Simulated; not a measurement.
# V_C-H (0) in a 128-atom cell of C (Fd-3m), part 2 of 2

How does the lattice of C (Fd-3m) respond to V_C-H at charge 0, and which states lie at the filling edge? The model is a cell of 128 host atoms with 1 C taken out and 1 H put in.

Plane-wave PAW DFT, PBEsol; relaxation and single points of a defect supercell.

So far. Step 2 (Geometry, PBEsol): Neighbours of the added atoms: H128: C54 1.07, C85 1.93, C78 1.97 Å.

**3. Levels and charges at this geometry**

Level of this step: plane-wave PAW DFT, PBEsol; single point of a neutral defect supercell on the structure relaxed with PBEsol; PAW set soft_1.

Defect states can disperse in a cell of this size, so the energy is taken again at a 2×2×2 shifted mesh, on the relaxed structure. This run also reports how far each state near the gap is spread, and the spin density at the nuclei.

The sampling is now a 2×2×2 shifted mesh.

Input file q0_M1.point/input.yaml:

```yaml
crystal:
  checkpoint: "../q0_M1.relax.run"
  host: checkpoint
basis:
  ecutwfc: 420
  xc_grid: 2
hamiltonian:
  xc: pbesol
  pseudopotentials: { kind: paw, paw: { folder: soft_1 }, xc_functional: pbe }
kpoints:
  mp_grid: { grid: [2, 2, 2], shift: [0.5, 0.5, 0.5] }
magnetization:
  spin_polarized: true
  initial_magnetization: 1
  spin_locking: { lock_magnetization: hard }
scf:
  occupations: { method: fermi_dirac, width: 0.01 }
  max_iter: 80
output:
  forces: true
  eigenvalues: true
  charged_corrections:
    epsilon: 5.87
    static_epsilon: 5.87
    defect_position: [0.5, 0.5, 0.5]
  eigenstates: { localisation: true }
  populations: true
  efg: {}
  band_densities: [{ bands: [v1, v1] }, { bands: [c1, c1] }]
  write_density: true
  write_potential: true
  volumetric_format: npy
checkpoint:
  read: "../q0_M1.relax.run"
  write: "../q0_M1.point.run"
  compress: false
  write_wavefunctions: false
  write_every: 100000
```

On the command line:

```
dft run input.yaml --threads 4 --pin off --max-ram 15073MiB --backend cpu --events-out ev --progress --plain --runs-dir out
```

Numbers of over 12 decimals in the logs are rounded to 6 here.

What it wrote:

```text
[...]
crystal.checkpoint: the structure is that of <dir>, a `relax` run, at its step 8: its result, under pbesol at a charge of 0 e; 128 atoms read, 0 with a starting moment; crystal.structure_sha256 for this input is
[...]
Crystal: 128 atoms, lattice volume = 718.100 Å³
Basis set: ecut = 420 eV, 14163 PW (Γ), exchange–correlation on 144×144×144 points (8 copies of the dense FFT grid, shifted against one another)
Bands: 383, of which v1, the nominal top of the filled ones, is band 255 counted from 1 (254 counted from 0)
Symmetry: 1 space group operations
[...]
k-points: 4 of 8 (time reversal used)
[...]
Stability of the state it starts from, as read at its close in the collinear treatment: not read negative (Ritz values of 1 − χ₀K, real part plus size of imaginary part, from 1.2 to 1.7, by its mixing steps under no symmetry); [...]
Starting moments: Σ|m| = 1 μB on 128 of 128 sites; this step starts from the density that it was given
[...]
iter 1 solved again at ethr=1.04e-5 eV; its pass at ethr=3.10e-3 eV (dr2=5.31e-2 eV) is discarded
[...]
SCF iter  12: F=-31336.897973 eV  HF=-31336.897973 eV  |F-HF|=5.17e-10  |Δ(HF+E_count)|=   6.67e-9  Δρ=2.32e-7 (↑2.32e-7 ↓1.16e-7)  dr2=8.48e-10  dr2_m=6.98e-11  M=1.000 μB ∫|m|=1.673 μB  ethr=3.13e-12  ⟨swp⟩=7.4  Hψ=13241  notcnv=0
SCF 1 converged in 12 iterations: F = -31336.897973 eV  dr2 = 8.48e-10
[...]
SCF converged after 12 iterations
[...]
Magnetization: 1.0000 μB (255.0000 up, 254.0000 down)
Absolute magnetization: 1.6766 μB (∫|ρ↑−ρ↓|, with the PAW one-centre terms)
[...]
Per-site moments (μB) at R_I (Å): [(-5.6837660949302645e-5, 0.634464), (0.00027025, 0.634482), (2.0421444688089008e-5, 0.634190), [... 125 left out ...]
Free energy (F): -31336.897973 eV
[...]
Internal energy: -31336.897973 eV  (E = F + TS)
E sigma→0 (E₀):  -31336.897973 eV
Fermi energy:    14.450886 (↑ 14.450889, ↓ 14.209808) eV
[...]
--- Forces (eV/Å), atoms counted from 1 ---
  atom   1  C      0.02817358     0.03484686     0.03885145
  atom   2  C     -0.03199256    -0.03093791    -0.03526420
  [... 51 atoms left out ...]
  atom  54  C      0.14260722    -0.05336108    -0.12574625
  [... 22 atoms left out ...]
  atom  77  C     -0.04733017     0.00843316     0.01002236
  atom  78  C      0.12616120    -0.10001893    -0.02168195
  atom  79  C     -0.16956157     0.18762361    -0.14568681
  [... 3 atoms left out ...]
  atom  83  C      0.02256231     0.09036234    -0.12489386
  atom  84  C      0.21416646     0.17503033     0.10092618
  atom  85  C     -0.14618772    -0.17168535     0.13205675
  atom  86  C     -0.05476793    -0.05667901    -0.13785387
  [... 3 atoms left out ...]
  atom  90  C     -0.19016112    -0.12788180     0.17847655
  [... 37 atoms left out ...]
  atom 128  H     -0.19171775     0.14272842     0.08656542
  max |Σ_I F_I| component: 9.62e-6 eV/Å
--- PAW observables at the nuclei: V_zz in 10²¹ V/m², potentials from the cell's mean, atoms counted from 1 ---
  [... 106 lines on atoms farther from the defect left out ...]
  atom  54  C  V_zz =    -2.686477   η = 0.0214   by run symmetry: allowed
            electrostatic potential = -420.667268 V   contact ρ = 860.182149 e/Å³   contact ρ_s (e/Å³): all electrons +0.024333, valence +0.036049
  [... 44 lines on atoms farther from the defect left out ...]
  atom  77  C  V_zz =    +0.488506   η = 0.8792   by run symmetry: allowed
[...]
atom  78  C  V_zz =    +0.836739   η = 0.3026   by run symmetry: allowed
[...]
atom  79  C  V_zz =    +0.590033   η = 0.0279   by run symmetry: allowed
[...]
atom  83  C  V_zz =    +0.551704   η = 0.3238   by run symmetry: allowed
[...]
atom  84  C  V_zz =    +1.623991   η = 0.3163   by run symmetry: allowed
[...]
atom  85  C  V_zz =    +0.404645   η = 0.5522   by run symmetry: allowed
[...]
atom  86  C  V_zz =    +0.458236   η = 0.4431   by run symmetry: allowed
[...]
atom  90  C  V_zz =    +0.651551   η = 0.1382   by run symmetry: allowed
[...]
atom 128  H  V_zz =    +2.541028   η = 0.0406   by run symmetry: allowed
[...]
--- Band table (eV; the first three rows and the last of 8) ---
[...]
[... further k-points left out ...]
--- Löwdin populations: 128 sites ---
  site symbol       q [e]    m [muB]
     0      C      3.9872    -0.0001
     1      C      3.9867     0.0004
  [... 51 atoms left out ...]
    53      C      4.1754     0.0129
  [... 22 atoms left out ...]
    76      C      3.9809    -0.0093
    77      C      4.0490     0.4485
    78      C      3.9847    -0.0155
  [... 3 atoms left out ...]
    82      C      3.9816     0.0098
    83      C      4.0265    -0.2295
    84      C      4.0552     0.5704
    85      C      3.9836    -0.0186
  [... 3 atoms left out ...]
    89      C      3.9834     0.0087
  [... 37 atoms left out ...]
   127      H      0.8035    -0.0011
  spilling = 0.003354 (of n_electrons = 509.000000)
--- Band densities, each state counted as filled ---
  window                                       electrons  max residual (eV)  cut levels
  bands: [v1, v1]                    1.000000 + 1.000000             4.0e-4           0
  bands: [c1, c1]                    1.000000 + 1.000000             3.9e-4           0
```

It took 4.2 min on 4 threads of Arm Neoverse V2, shared host; peak memory 5.5 GiB; 16 min of CPU time.

Under PBEsol at a 2×2×2 shifted mesh the largest force component on this structure is 0.23 eV/Å, so it isn't at rest in these settings.

States next to the filling edge at the first k-point, on the run's own zero (eigenstates.tsv). The participation number counts the atoms that a state is spread over, of 128; bands count from 0.

| spin | band | energy (eV) | occupation | participation | largest share on | share |
| --- | --- | --- | --- | --- | --- | --- |
| down | 248 | 12.033 | 1.00 | 112.6 | C65 | 0.02 |
| down | 249 | 12.065 | 1.00 | 113.7 | C10 | 0.01 |
| down | 250 | 12.518 | 1.00 | 115.6 | C85 | 0.01 |
| down | 251 | 12.848 | 1.00 | 75.8 | C84 | 0.07 |
| down | 252 | 12.977 | 1.00 | 113.4 | C78 | 0.02 |
| down | 253 | 13.734 | 1.00 | 19.4 | C84 | 0.17 |
| down | 254 | 14.993 | 0.00 | 8.6 | C85 | 0.25 |
| down | 255 | 15.317 | 0.00 | 6.7 | C78 | 0.33 |
| down | 256 | 17.954 | 0.00 | 117.8 | C125 | 0.01 |
| down | 257 | 17.971 | 0.00 | 119.7 | C126 | 0.01 |
| down | 258 | 17.981 | 0.00 | 117.3 | C43 | 0.01 |
| up | 249 | 12.055 | 1.00 | 113.4 | C4 | 0.01 |
| up | 250 | 12.473 | 1.00 | 105.6 | C85 | 0.03 |
| up | 251 | 12.803 | 1.00 | 74.8 | C78 | 0.06 |
| up | 252 | 12.956 | 1.00 | 110.1 | C84 | 0.03 |
| up | 253 | 13.538 | 1.00 | 26.6 | C85 | 0.12 |
| up | 254 | 14.261 | 1.00 | 8.4 | C85 | 0.28 |
| up | 255 | 14.923 | 0.00 | 6.4 | C84 | 0.36 |
| up | 256 | 17.948 | 0.00 | 117.8 | C106 | 0.01 |
| up | 257 | 17.965 | 0.00 | 119.5 | C126 | 0.01 |
| up | 258 | 17.973 | 0.00 | 117.8 | C43 | 0.01 |
| up | 259 | 18.016 | 0.00 | 119.7 | C12 | 0.01 |

Under PBEsol at the first k-point of a 2×2×2 shifted mesh, the highest filled state is spin up, spread over 8 of 128 atoms, and the lowest empty one, 0.66 eV above it, is spin up, spread over 6 of 128 atoms.

Löwdin populations of the atoms near the centre, and their excess over far atoms of the same element, which can also hold differences between inequivalent host sites (the log counts sites from 0):

| atom | distance from the centre (Å) | electrons | excess |
| --- | --- | --- | --- |
| H128 | 0.60 | 0.803 | - |
| C84 | 1.66 | 4.026 | 0.040 |
| C78 | 1.67 | 4.049 | 0.062 |
| C54 | 1.67 | 4.175 | 0.189 |
| C85 | 1.69 | 4.055 | 0.068 |
| C90 | 2.47 | 3.983 | -0.003 |
| C79 | 2.47 | 3.985 | -0.002 |
| C83 | 2.49 | 3.982 | -0.005 |

The largest moments in the atoms' spheres: C85 0.24, C78 0.19, C84 -0.09, C93 0.02, C117 0.02, C87 0.02 μB.

Isotropic hyperfine couplings from the contact spin densities (Fermi contact term with core polarisation, no dipolar part), the largest:

| atom | isotope | distance from the centre (Å) | contact spin density (e/Å³) | A (MHz) |
| --- | --- | --- | --- | --- |
| C85 | 13C | 1.69 | 0.825 | 137.4 |
| C78 | 13C | 1.67 | 0.689 | 114.8 |
| C84 | 13C | 1.66 | -0.244 | -40.6 |
| C93 | 13C | 3.88 | 0.181 | 30.1 |
| C87 | 13C | 3.88 | 0.162 | 27.0 |
| C117 | 13C | 3.88 | 0.158 | 26.4 |
| C70 | 13C | 3.88 | 0.147 | 24.5 |
| C101 | 13C | 3.89 | 0.124 | 20.7 |
| C72 | 13C | 3.87 | 0.124 | 20.7 |
| C116 | 13C | 2.51 | -0.0745 | -12.4 |

Spin density in the ac plane at fractional y = 0.500, through the centre, with atoms of C and H within 0.45 Å of it.

Ten even steps from '0' (-0.11 e/Å³) to '9' (0.23 e/Å³), each cell a mean:
```
3333333333333333333333333333
3333333333333333333333333333
3333333333333333333333333333
3333333333333333333333333333
3333333333333334433333333333
3333333333333333333333333333
3333333333333222333333333333
3333333333333322333333333333
3333333333333344333333333333
3333333333333358743333333333
3333333333333347963323443333
3333333333333334654223333333
3333333333333323333333333333
3333333333333222223333333333
3333333333333220022333333333
3333333333333321012333333333
3333333333333333223333333333
3333333333333333323333333333
3333333333333333333333333333
3333333333333333333333233333
3333333333333332233333223333
3333333333333333333333323333
3333333333333333333333333333
3333333333333333333333333333
```
Columns run along a (10.1 Å), rows up along c (10.1 Å). Atoms in or near the plane, at fractional coordinates: C at (0.00, 0.00), C at (0.00, 0.25), C at (0.00, 0.50), C at (0.00, 0.75), C at (0.25, 0.00), C at (0.25, 0.25), C at (0.25, 0.50), C at (0.24, 0.75), C at (0.50, 0.00), C at (0.50, 0.25), C at (0.50, 0.75), C at (0.75, 0.00), C at (0.75, 0.25), C at (0.75, 0.50) and more.

Electrostatic potential energy in the ac plane at fractional y = 0.500, through the centre, with atoms of C and H within 0.45 Å of it. With pseudopotentials it is smooth inside the atoms' cores, unlike the true potential.

Ten even steps from '0' (-45 eV) to '9' (15 eV), each cell a mean:
```
0279983027998402799840279984
6689998668999866899986689998
8778999877999987799998778999
8646888864688886468888646888
5666752575685357567534756753
0488840048885004888500488850
0279983137998302799840279984
6689998768999866899986689998
8779999878999997789998778999
8646888865899998568888646888
5656753576776899767534756753
0478850048986899998500488850
0279983127999999999840279984
6689998668999999999986689998
8779999877999998899998779999
8646888864688887578888646888
5756753476675346557534756753
0478850037885003778500388850
0279983127998412799840279984
6689998668999866899986689998
8778999877899987799998778999
8646888864688886468888646888
5756753575575357557534755753
0478850038885003888500488850
```
Columns run along a (10.1 Å; values clipped at the 3rd and 97th percentile), rows up along c (10.1 Å). Atoms in or near the plane, at fractional coordinates: C at (0.00, 0.00), C at (0.00, 0.25), C at (0.00, 0.50), C at (0.00, 0.75), C at (0.25, 0.00), C at (0.25, 0.25), C at (0.25, 0.50), C at (0.24, 0.75), C at (0.50, 0.00), C at (0.50, 0.25), C at (0.50, 0.75), C at (0.75, 0.00), C at (0.75, 0.25), C at (0.75, 0.50) and more.

Valence density in the ac plane at fractional y = 0.500, through the centre, with atoms of C and H within 0.45 Å of it. It is the smooth field of the valence electrons, not physical close to the nuclei.

Values in e/Å³, 13 rows by 16 columns, each cell a mean:
```
1.5 0.8 0.3 0.7 1.5 0.8 0.3 0.8 1.5 0.8 0.3 0.8 1.5 0.8 0.3 0.8
0.9 1.0 0.5 0.4 0.9 1.0 0.4 0.4 0.9 1.0 0.5 0.4 0.9 1.0 0.5 0.4
1.4 1.1 1.1 1.4 1.4 1.1 1.1 1.3 1.3 1.1 1.1 1.4 1.4 1.1 1.1 1.4
1.6 0.8 0.4 1.1 1.6 0.7 0.4 1.0 1.6 0.8 0.4 1.0 1.6 0.8 0.4 1.0
1.0 0.9 0.3 0.4 1.0 0.8 0.3 0.2 0.9 1.0 0.4 0.3 1.0 0.9 0.3 0.3
1.2 1.2 1.1 1.1 1.2 1.1 1.0 0.5 0.4 0.9 1.1 1.1 1.2 1.2 1.1 1.1
1.6 0.9 0.6 1.3 1.6 0.8 0.5 0.4 0.2 0.2 0.5 1.3 1.6 0.9 0.6 1.3
1.1 0.8 0.2 0.4 1.1 0.8 0.2 0.2 0.3 0.3 0.2 0.4 1.1 0.8 0.2 0.4
1.0 1.2 0.9 0.8 1.0 1.2 0.9 0.8 0.9 1.1 0.9 0.8 1.0 1.2 0.9 0.8
1.6 1.0 0.8 1.5 1.6 0.9 0.8 1.5 1.6 1.1 1.0 1.6 1.6 1.0 0.8 1.5
1.3 0.8 0.2 0.5 1.3 0.8 0.2 0.5 1.3 0.8 0.3 0.5 1.3 0.8 0.2 0.5
0.9 1.1 0.6 0.5 0.9 1.1 0.6 0.5 0.9 1.1 0.6 0.5 0.9 1.1 0.7 0.5
1.5 1.0 1.0 1.5 1.5 1.0 1.0 1.5 1.5 1.1 1.0 1.5 1.5 1.1 1.1 1.5
```
Columns run along a (10.1 Å), rows up along c (10.1 Å). Atoms in or near the plane, at fractional coordinates: C at (0.00, 0.00), C at (0.00, 0.25), C at (0.00, 0.50), C at (0.00, 0.75), C at (0.25, 0.00), C at (0.25, 0.25), C at (0.25, 0.50), C at (0.24, 0.75), C at (0.50, 0.00), C at (0.50, 0.25), C at (0.50, 0.75), C at (0.75, 0.00), C at (0.75, 0.25), C at (0.75, 0.50) and more.

**4. What came out**

```yaml
charge: 0
total_moment: 1.00 μB, locked in the input
energy_gained_in_the_first_finished_relaxation_of_this_state_as_set_up: 8.91 eV, from the start as set up
largest_displacement_from_the_places_given_at_the_start: 0.16 Å
atoms_nearest_to_the_centre: H 0.60, C 1.66, C 1.67, C 1.67, C 1.69, C 2.47, C 2.47, C 2.49, C 2.50, C 2.51, C 2.51, C 2.51, C 2.51, C 2.51 Å
highest_filled_state_at_the_first_k_point: spin up, spread over 8 of 128 atoms
lowest_empty_state_at_the_first_k_point: 0.66 eV above it, spin up, spread over 6 of 128 atoms
```

What this shows: At charge 0 the cell relaxes by 8.91 eV from its start (a figure that depends in part on that start) in its first finished relaxation; after the last one (PBEsol) atoms stand up to 0.16 Å from the places given at the start; at the first k-point the highest filled state is spread over 8 of 128 atoms and the lowest empty one lies 0.66 eV above it. place-levels (PBEsol) holds charge 0 at 1 μB, and puts (+1/0) at 0.53 eV and (0/−1) at 1.72 eV above the valence top, with a gap of 4.02 eV. The energy fell by 8.910 eV from the randomly displaced start; against the sites as typed, H128 ends farthest off, by 0.16 Å, once the mean shift is taken out. What this leaves open: PBEsol makes the gap too small and tends to spread out bound carriers; force components of up to 0.23 eV/Å remain in a run at the final settings.

[Logs are printed without paths, hosts, clocks, repeated set-up lines and the standing remarks that a program may print on its own settings, such as how far it seeks lower states.]

[Hosts, paths, dates, database ids (printed as entryN), source tags and the programs' standing remarks are cut or masked in the printed files.]

[A defect's name tells the site on which it was built; relaxed atoms can leave that site.]

[For some hosts the program warned that the k-mesh of the response run may be too coarse for force constants and the static dielectric constant; such warnings are not shown here.]
